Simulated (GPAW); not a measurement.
## How all numerical settings together moves the magnetism of FeBiO3

One start of FeBiO3 is run at each rung of all numerical settings together.

Main program and level: GPAW 26.7.0; RPBE with U = 4.5 eV on Fe d; plane waves with GPAW's PAW setups, scalar-relativistic.

### Step 1. Set-up

It takes space group R-3m (No. 166, trigonal). The conventional cell has a = 5.569 Å, b = 5.569 Å, c = 6.893 Å, α = 90.00°, β = 90.00°, γ = 120.00°. Nearest to Fe lie 6 O at 1.98 Å. Nearest to Bi lie 12 O at 2.78 to 2.80 Å. O has 2 Fe at 1.98 Å and 4 Bi at 2.78 to 2.80 Å nearest. Farther neighbours and most contacts between anions are not listed.

### Step 2. Rung 1 (280 eV, mesh 2×2×2), start ferro +

Several settings change at once from rung to rung, from a quick look to a careful run; the headings and inputs name them.

Contents of order1.py:

```python
import json
import numpy as np
from ase import Atoms
from ase.parallel import paropen, parprint
from gpaw import GPAW

atoms = Atoms(['Fe', 'Bi', 'O', 'O', 'O'],
    cell=[[2.7847144, 1.60775561, 2.29756211],
         [-2.7847144, 1.60775561, 2.29756211],
         [0.0, -3.21551121, 2.29756211]],
    scaled_positions=[[0.5, 0.5, 0.5],
         [0.0, 0.0, 0.0],
         [0.0, 0.5, 0.5],
         [0.5, 0.0, 0.5],
         [0.5, 0.5, 0.0]],
    pbc=True,
    magmoms=[4.0, 0.0, 0.0, 0.0, 0.0])
atoms.calc = GPAW(mode={'name': 'pw', 'ecut': 280},
    xc='RPBE',
    kpts={'size': (2, 2, 2), 'gamma': True},
    occupations={'name': 'methfessel-paxton', 'width': 0.2},
    convergence={'density': 1e-05, 'energy': 1e-05},
    maxiter=200,
    eigensolver='davidson',
    setups={'Fe': ':d,4.5'},
    symmetry={'tolerance': 1e-4},
    txt='order1.txt')
e = atoms.get_potential_energy(force_consistent=True)
res = {'free_energy': e, 'energy_sigma0': atoms.get_potential_energy(), 'fermi_energy': atoms.calc.get_fermi_level()}
res['moments'] = atoms.get_magnetic_moments().tolist()
res['total'] = atoms.get_magnetic_moment()
parprint('site moments (muB):', np.round(res['moments'], 3))
parprint(f"total moment: {res['total']:.3f} muB")
parprint(f'free energy: {e:.6f} eV')
atoms.calc.write('order1.gpw')
with paropen('results.json', 'w') as f:
    json.dump(res, f)
```

Command:

```
$ OMP_NUM_THREADS=1 mpirun -n 2 gpaw python order1.py > order1.log
```

Numbers of over 12 decimals in the logs are rounded to 6 here.

The log of the run:

```text
site moments (muB): [ 3.984 -0.073  0.023  0.023  0.023]
total moment: 3.995 muB
free energy: -2.979791 eV

--- order1.txt ---
Input parameters:
  mode=PW(ecut=280),
  convergence={'density': 1e-05, 'energy': 1e-05},
  eigensolver=Davidson(niter=2),
  kpts=MonkhorstPack(size=(2, 2, 2), gamma=True),
  maxiter=200,
  occupations=Occupations(name='methfessel-paxton', width=0.2),
  setups={'Fe': ':d,4.5'},
  symmetry=Symmetry(tolerance=0.0001),
  xc=XC(name='RPBE')

Diagonalizing LCAO Hamiltonian
Converting LCAO to pw mode

           Fe

       O      O

           Bi

Atoms  # Å, Bohr magnetons
|   | symbol |         x |         y |        z |    initial magnetic moments |
|---|--------|-----------|-----------|----------|-----------------------------|
| 0 |     Fe |  0.000000 |  0.000000 | 3.446343 | ( 0.0000,  0.0000,  4.0000) |
| 1 |     Bi |  0.000000 |  0.000000 | 0.000000 | ( 0.0000,  0.0000,  0.0000) |
| 2 |      O | -1.392357 | -0.803878 | 2.297562 | ( 0.0000,  0.0000,  0.0000) |
| 3 |      O |  1.392357 | -0.803878 | 2.297562 | ( 0.0000,  0.0000,  0.0000) |
| 4 |      O |  0.000000 |  1.607756 | 2.297562 | ( 0.0000,  0.0000,  0.0000) |

Unit cell  # Å
| periodic |         x |         y |        z |  lengths |    angles |
|----------|-----------|-----------|----------|----------|-----------|
|      yes |  2.784714 |  1.607756 | 2.297562 | 3.952000 | 89.600000 |
|      yes | -2.784714 |  1.607756 | 2.297562 | 3.952000 | 89.600000 |
|      yes |  0.000000 | -3.215511 | 2.297562 | 3.952000 | 89.600000 |

Number of symmetries: 12

BZ-sampling:
  Number of BZ points: 8
  Number of IBZ points: 4

  Monkhorst-Pack size: [2, 2, 2]
  Monkhorst-Pack shift: [0.25, 0.25, 0.25]

Plane wave coefficients: 672
Cutoff: 280.0 eV

Spin-components: 2 (collinear spins)
Bands:           30
Projectors:      27
Spin-degeneracy: 1
Datatype:        complex128

Parallelization:
  kpt:    2
  domain: 1
  band:   1

Density:
  Valence electrons: 41.0
  Components: 2
  Grid points: [16 16 16]
  Charge: 0.0  # |e|

Potential:
  Grid points: [16 16 16]

[... setups left out ...]
Reference energy: -625617.890794  # eV

eigensolver:
  Davidson
  Converge bands: occupied
  niter=2

density mixing:
  MSR1-Mixer
  Pratt-step length: 0.05
  Maximum mixing coefficient: 0.75
  Old densities: 10
  SVD Regularization: 0.005
  Good broyden scale: 1.0
  Trust region scale: 1.0
  Backstep threshold: 4.0
  History deletion threshold: 6.0
  Fourier metric: weight=20.0, sigma=0.015

occupation numbers:
  Methfessel-Paxton:
    width: 0.2000  # eV
    order: 0

poisson solver:
  ecut: 2240.0  # eV

xc functional:
  name: RPBE with 2 nearest neighbor stencil

convergence criteria:
- Maximum integral of absolute [dens]ity change: 1e-05 electrons / valence electron
- Maximum [total energy] change in last 3 cyles: 1e-05 eV / valence electron
- Maximum integral of absolute [eigenst]ate change: 4e-08 eV^2 / valence electron
maximum number of iterations: 200

SCF iterations
|iter     |      energy | eigst |  dens |  magmom |
|---------|-------------|-------|-------|---------|
|iter:   1|       0s |   -4.689945 | -0.16 |       |  +4.0030|
|iter:   2|       0s |   -4.281230 | -1.64 | -0.85 |  +4.0339|
|iter:   3|       0s |   -3.073206 | -1.86 | -0.89 |  +4.0292|
|iter:   4|       0s |   -3.090249 | -2.10 | -1.28 |  +4.0006|
|iter:   5|       1s |   -2.959828 | -2.87 | -1.42 |  +3.9925|
|iter:   6|       1s |   -2.956024 | -3.68 | -1.92 |  +4.0136|
|iter:   7|       1s |   -2.954767 | -4.32 | -2.18 |  +4.0195|
|iter:   8|       1s |   -2.955362 | -5.04 | -2.64 |  +4.0025|
|iter:   9|       1s |   -2.955468 | -5.75 | -3.13 |  +3.9974|
|iter:  10|       2s |   -2.955688c| -5.89 | -3.40 |  +3.9941|
|iter:  11|       2s |   -2.956020 | -6.36 | -3.69 |  +3.9930|
|iter:  12|       2s |   -2.955924c| -7.17 | -3.56 |  +3.9937|
|iter:  13|       2s |   -2.955555 | -6.46 | -3.55 |  +3.9966|
|iter:  14|       2s |   -2.955420 | -6.77 | -3.73 |  +3.9976|
|iter:  15|       3s |   -2.955342c| -6.71 | -3.68 |  +3.9984|
|iter:  16|       3s |   -2.955325c| -7.03 | -3.80 |  +3.9975|
|iter:  17|       3s |   -2.955391c| -6.92 | -3.87 |  +3.9942|
|iter:  18|       3s |   -2.955348c| -7.17 | -4.07 |  +3.9955|
|iter:  19|       3s |   -2.955358c| -7.42c| -4.37 |  +3.9955|
|iter:  20|       4s |   -2.955369c| -7.64c| -4.40 |  +3.9945|
|iter:  21|       4s |   -2.955362c| -8.09c| -4.47 |  +3.9952|
|iter:  22|       4s |   -2.955364c| -9.31c| -5.09c|  +3.9950|

Converged in 22 steps
Energy contributions relative to reference atoms: (reference = -625617.890794)

Energy contributions:
  Kinetic:         -67.763809
  Coulomb:          87.941799
  Zero:              0.166966
  External:          0.000000
  Xc:              -23.275892
  Entropy:          -0.048854
  Spinorbit:         0.000000
  ----------------------------
  Free energy:      -2.979791
  Extrapolated:     -2.955364

dipole moment: (-0.000000, -0.000000, -47.042557)  # |e|*Ang

Total magnetic moment: (0.000000, 0.000000, 3.994975)

Local magnetic moments
|        x |        y |         z |
|----------|----------|-----------|
| 0.000000 | 0.000000 |  3.984348 |  # Fe   0
| 0.000000 | 0.000000 | -0.073339 |  # Bi   1
| 0.000000 | 0.000000 |  0.022585 |  # O    2
| 0.000000 | 0.000000 |  0.022585 |  # O    3
| 0.000000 | 0.000000 |  0.022585 |  # O    4

Fermi level: 8.515
Eigenvalues  # (at kpt = [0.000, 0.000, 0.000])
| band index |      eig [eV] | occ [0-1] |      eig [eV] | occ [0-1] |
|------------|---------------|-----------|---------------|-----------|
|          0 |       -15.298 |     1.000 |       -15.325 |     1.000 |
|        ... |               |           |               |           |
|         13 |         1.515 |     1.000 |         6.018 |     1.000 |
|         14 |         2.437 |     1.000 |         6.018 |     1.000 |
|         15 |         2.438 |     1.000 |         6.234 |     1.000 |
|         16 |         2.633 |     1.000 |         6.235 |     1.000 |
|         17 |         6.040 |     1.000 |         6.244 |     1.000 |
|         18 |         6.040 |     1.000 |         8.634 |     0.200 |
|         19 |         6.043 |     1.000 |         8.644 |     0.181 |
|         20 |         6.092 |     1.000 |         8.644 |     0.181 |
|         21 |         6.106 |     1.000 |         9.411 |     0.000 |
|         22 |         6.107 |     1.000 |         9.412 |     0.000 |
|         23 |        12.945 |     0.000 |        12.844 |     0.000 |
|         24 |        13.009 |     0.000 |        12.912 |     0.000 |
|         25 |        13.009 |     0.000 |        12.913 |     0.000 |
|         26 |        14.557 |     0.000 |        15.767 |     0.000 |
|         27 |        16.208 |     0.000 |        15.948 |     0.000 |
|        ... |               |           |               |           |
|         29 |        20.423 |     0.000 |        21.153 |     0.000 |

No gap
No difference between direct/indirect transitions
```

Elapsed: 8.4 s, on 2 MPI ranks of Arm Neoverse V2, shared host; peak memory 0.32 GiB.

Spin moment in the augmentation sphere by atom:

```csv
atom,spin moment in the augmentation sphere (μB)
Fe1,3.98
Bi2,-0.07
O3,0.02
O4,0.02
O5,0.02
```

Numbers from this step:

* magnetization: 3.995 μB
* final state: ferromagnetic

After 22 cycles the largest moment stands at 3.98 μB.

### Step 3. Rung 2 (380 eV, mesh 4×4×4), start ferro +

order1.py is the script of step 2 with these lines changed:

```diff
@@ -17,6 +17,6 @@
     magmoms=[4.0, 0.0, 0.0, 0.0, 0.0])
-atoms.calc = GPAW(mode={'name': 'pw', 'ecut': 280},
+atoms.calc = GPAW(mode={'name': 'pw', 'ecut': 380},
     xc='RPBE',
-    kpts={'size': (2, 2, 2), 'gamma': True},
-    occupations={'name': 'methfessel-paxton', 'width': 0.2},
+    kpts={'size': (4, 4, 4), 'gamma': True},
+    occupations={'name': 'methfessel-paxton', 'width': 0.15},
     convergence={'density': 1e-05, 'energy': 1e-05},
```

The log of the run:

```text
site moments (muB): [4.261 0.009 0.116 0.116 0.116]
total moment: 4.907 muB
free energy: -23.837874 eV

--- order1.txt ---
Input parameters:
  mode=PW(ecut=380),
  convergence={'density': 1e-05, 'energy': 1e-05},
  eigensolver=Davidson(niter=2),
  kpts=MonkhorstPack(size=(4, 4, 4), gamma=True),
  maxiter=200,
  occupations=Occupations(name='methfessel-paxton', width=0.15),
  setups={'Fe': ':d,4.5'},
  symmetry=Symmetry(tolerance=0.0001),
  xc=XC(name='RPBE')

Diagonalizing LCAO Hamiltonian
Converting LCAO to pw mode

           Fe

       O      O

           Bi

Atoms  # Å, Bohr magnetons
|   | symbol |         x |         y |        z |    initial magnetic moments |
|---|--------|-----------|-----------|----------|-----------------------------|
| 0 |     Fe |  0.000000 |  0.000000 | 3.446343 | ( 0.0000,  0.0000,  4.0000) |
| 1 |     Bi |  0.000000 |  0.000000 | 0.000000 | ( 0.0000,  0.0000,  0.0000) |
| 2 |      O | -1.392357 | -0.803878 | 2.297562 | ( 0.0000,  0.0000,  0.0000) |
| 3 |      O |  1.392357 | -0.803878 | 2.297562 | ( 0.0000,  0.0000,  0.0000) |
| 4 |      O |  0.000000 |  1.607756 | 2.297562 | ( 0.0000,  0.0000,  0.0000) |

Number of symmetries: 12

BZ-sampling:
  Number of BZ points: 64
  Number of IBZ points: 13

  Monkhorst-Pack size: [4, 4, 4]
  Monkhorst-Pack shift: [0.125, 0.125, 0.125]

Plane wave coefficients: 1064
Cutoff: 380.0 eV

Spin-components: 2 (collinear spins)
Bands:           30
Projectors:      27
Spin-degeneracy: 1
Datatype:        complex128

Parallelization:
  kpt:    2
  domain: 1
  band:   1

Density:
  Valence electrons: 41.0
  Components: 2
  Grid points: [18 18 18]
[...]
|iter:  13|       7s |  -23.834087c| -9.30c| -5.61c|  +4.9074|

Converged in 13 steps
Energy contributions relative to reference atoms: (reference = -625617.890794)

Energy contributions:
  Kinetic:          16.955822
  Coulomb:          -6.729991
  Zero:             -1.526212
  External:          0.000000
  Xc:              -32.529919
  Entropy:          -0.007574
  Spinorbit:         0.000000
  ----------------------------
  Free energy:     -23.837874
  Extrapolated:    -23.834087

dipole moment: (-0.000000, -0.000000, -46.412112)  # |e|*Ang

Total magnetic moment: (0.000000, 0.000000, 4.907362)

Local magnetic moments
|        x |        y |        z |
|----------|----------|----------|
| 0.000000 | 0.000000 | 4.260572 |  # Fe   0
| 0.000000 | 0.000000 | 0.008915 |  # Bi   1
| 0.000000 | 0.000000 | 0.116332 |  # O    2
| 0.000000 | 0.000000 | 0.116332 |  # O    3
| 0.000000 | 0.000000 | 0.116332 |  # O    4

Fermi level: 8.468
Eigenvalues  # (at kpt = [0.000, 0.000, 0.000])
| band index |      eig [eV] | occ [0-1] |      eig [eV] | occ [0-1] |
|------------|---------------|-----------|---------------|-----------|
|          0 |       -15.977 |     1.000 |       -15.972 |     1.000 |
|        ... |               |           |               |           |
|         13 |         1.561 |     1.000 |         6.034 |     1.000 |
|         14 |         2.467 |     1.000 |         6.068 |     1.000 |
|         15 |         2.467 |     1.000 |         6.267 |     1.000 |
|         16 |         2.487 |     1.000 |         6.312 |     1.000 |
[...]
|         25 |        12.603 |     0.000 |        12.704 |     0.000 |
|         26 |        15.167 |     0.000 |        16.049 |     0.000 |
|         27 |        15.980 |     0.000 |        16.049 |     0.000 |
|        ... |               |           |               |           |
|         29 |        20.315 |     0.000 |        21.251 |     0.000 |

No gap
No difference between direct/indirect transitions
```

Run time: 10 s. Hardware: 2 MPI ranks; peak memory 0.36 GiB.

Spin moment in the augmentation sphere by atom:

```csv
atom,spin moment in the augmentation sphere (μB)
Fe1,4.26
Bi2,0.01
O3,0.12
O4,0.12
O5,0.12
```

This step gave:

- magnetization: 4.907 μB
- final state: ferromagnetic

The largest moment moves by +0.28 μB from rung 1, at 1.4 times its CPU time.

### Step 4. Rung 3 (500 eV, mesh 6×6×6), start ferro +

order1.py is the script of step 3 with these lines changed:

```diff
@@ -17,6 +17,6 @@
     magmoms=[4.0, 0.0, 0.0, 0.0, 0.0])
-atoms.calc = GPAW(mode={'name': 'pw', 'ecut': 380},
+atoms.calc = GPAW(mode={'name': 'pw', 'ecut': 500},
     xc='RPBE',
-    kpts={'size': (4, 4, 4), 'gamma': True},
-    occupations={'name': 'methfessel-paxton', 'width': 0.15},
+    kpts={'size': (6, 6, 6), 'gamma': True},
+    occupations={'name': 'methfessel-paxton', 'width': 0.1},
     convergence={'density': 1e-05, 'energy': 1e-05},
```

The log of the run:

```text
site moments (muB): [4.288 0.007 0.129 0.129 0.129]
total moment: 4.972 muB
free energy: -29.874898 eV

--- order1.txt ---
Input parameters:
  mode=PW(ecut=500),
  convergence={'density': 1e-05, 'energy': 1e-05},
  eigensolver=Davidson(niter=2),
  kpts=MonkhorstPack(size=(6, 6, 6), gamma=True),
  maxiter=200,
  occupations=Occupations(name='methfessel-paxton', width=0.1),
  setups={'Fe': ':d,4.5'},
[...]
|         16 |         2.457 |     1.000 |         6.302 |     1.000 |
[...]
|         25 |        12.488 |     0.000 |        12.592 |     0.000 |
|         26 |        15.355 |     0.000 |        15.994 |     0.000 |
|         27 |        15.929 |     0.000 |        15.994 |     0.000 |
|        ... |               |           |               |           |
|         29 |        20.295 |     0.000 |        21.225 |     0.000 |

No gap
No difference between direct/indirect transitions

[key lines of the parts left out:]
Free energy:     -29.874898
Converged in 13 steps
dipole moment: (-0.000000, -0.000000, -46.204444)  # |e|*Ang
Fermi level: 8.510
```

It took 28 s on 2 MPI ranks; peak memory 0.41 GiB; 55 s of CPU time.

Read from the output:

```yaml
magnetization: 4.972 μB
final_state: ferromagnetic
largest_moment: 4.288 μB
```

The largest moment moves by +0.03 μB from rung 2, at 2.7 times its CPU time.

### Step 5. Rung 4 (700 eV, mesh 6×6×6), start ferro +

order1.py is the script of step 4 with these lines changed:

```diff
@@ -17,6 +17,6 @@
     magmoms=[4.0, 0.0, 0.0, 0.0, 0.0])
-atoms.calc = GPAW(mode={'name': 'pw', 'ecut': 500},
+atoms.calc = GPAW(mode={'name': 'pw', 'ecut': 700},
     xc='RPBE',
     kpts={'size': (6, 6, 6), 'gamma': True},
-    occupations={'name': 'methfessel-paxton', 'width': 0.1},
+    occupations={'name': 'methfessel-paxton', 'width': 0.05},
     convergence={'density': 1e-05, 'energy': 1e-05},
```

The log of the run:

```text
site moments (muB): [4.29  0.007 0.129 0.129 0.129]
total moment: 4.972 muB
free energy: -31.115496 eV

--- order1.txt ---
Input parameters:
  mode=PW(ecut=700),
  convergence={'density': 1e-05, 'energy': 1e-05},
  eigensolver=Davidson(niter=2),
  kpts=MonkhorstPack(size=(6, 6, 6), gamma=True),
  maxiter=200,
  occupations=Occupations(name='methfessel-paxton', width=0.05),
  setups={'Fe': ':d,4.5'},
[...]
|         16 |         2.448 |     1.000 |         6.288 |     1.000 |
[...]
|         25 |        12.473 |     0.000 |        12.576 |     0.000 |
|         26 |        15.372 |     0.000 |        15.990 |     0.000 |
|         27 |        15.927 |     0.000 |        15.990 |     0.000 |
|        ... |               |           |               |           |
|         29 |        20.282 |     0.000 |        21.212 |     0.000 |

No gap
No difference between direct/indirect transitions

[key lines of the parts left out:]
Free energy:     -31.115496
Converged in 13 steps
dipole moment: (-0.000000, -0.000000, -46.151386)  # |e|*Ang
Fermi level: 8.479
```

The job ended after 34 s (2 MPI ranks; peak memory 0.49 GiB).

Read from the output:

| Property | Result |
| --- | --- |
| magnetization | 4.972 μB |
| final state | ferromagnetic |
| largest moment | 4.290 μB |

The largest moment is that of rung 3, at 1.2 times its CPU time.

### Step 6. Side by side

Ladder, by row:

```csv
rung,cutoff (eV),mesh,smearing (eV),state from the first start,"moment, first (μB)",CPU time (s)
1,280,2x2x2,0.2,ferromagnetic,3.984,14.55
2,380,4x4x4,0.15,ferromagnetic,4.261,20.53
3,500,6x6x6,0.1,ferromagnetic,4.288,55.12
4,700,6x6x6,0.05,ferromagnetic,4.29,68.44
```

### Step 7. Results

* range of the moment in the table, first start: 3.98 to 4.29 μB
* range of CPU time: 15 s to 68 s
* first rung from which all stay within 0.03 μB of the last: 2

In words: From rung 2 on the result stays within 0.029 μB of the last rung, inside the margin of 0.03 μB set for it, at 30 % of the last rung's cost. Only the parallel start was run, so no other order was compared. The smearing is not Fermi–Dirac, so its width is no temperature.

[Logs and program files are shortened in this print: banners, set-up blocks, solver, clock and traceback lines can be left out without a mark of their own.]

[Logs are printed without paths, hosts, clocks, repeated set-up lines and the standing remarks that a program may print on its own settings, such as how far it seeks lower states.]

[Hosts, paths, dates, database ids (printed as entryN), source tags and the programs' standing remarks are cut or masked in the printed files.]

[Where a cell is said to come from a database of computed structures, the database is the Materials Project.]
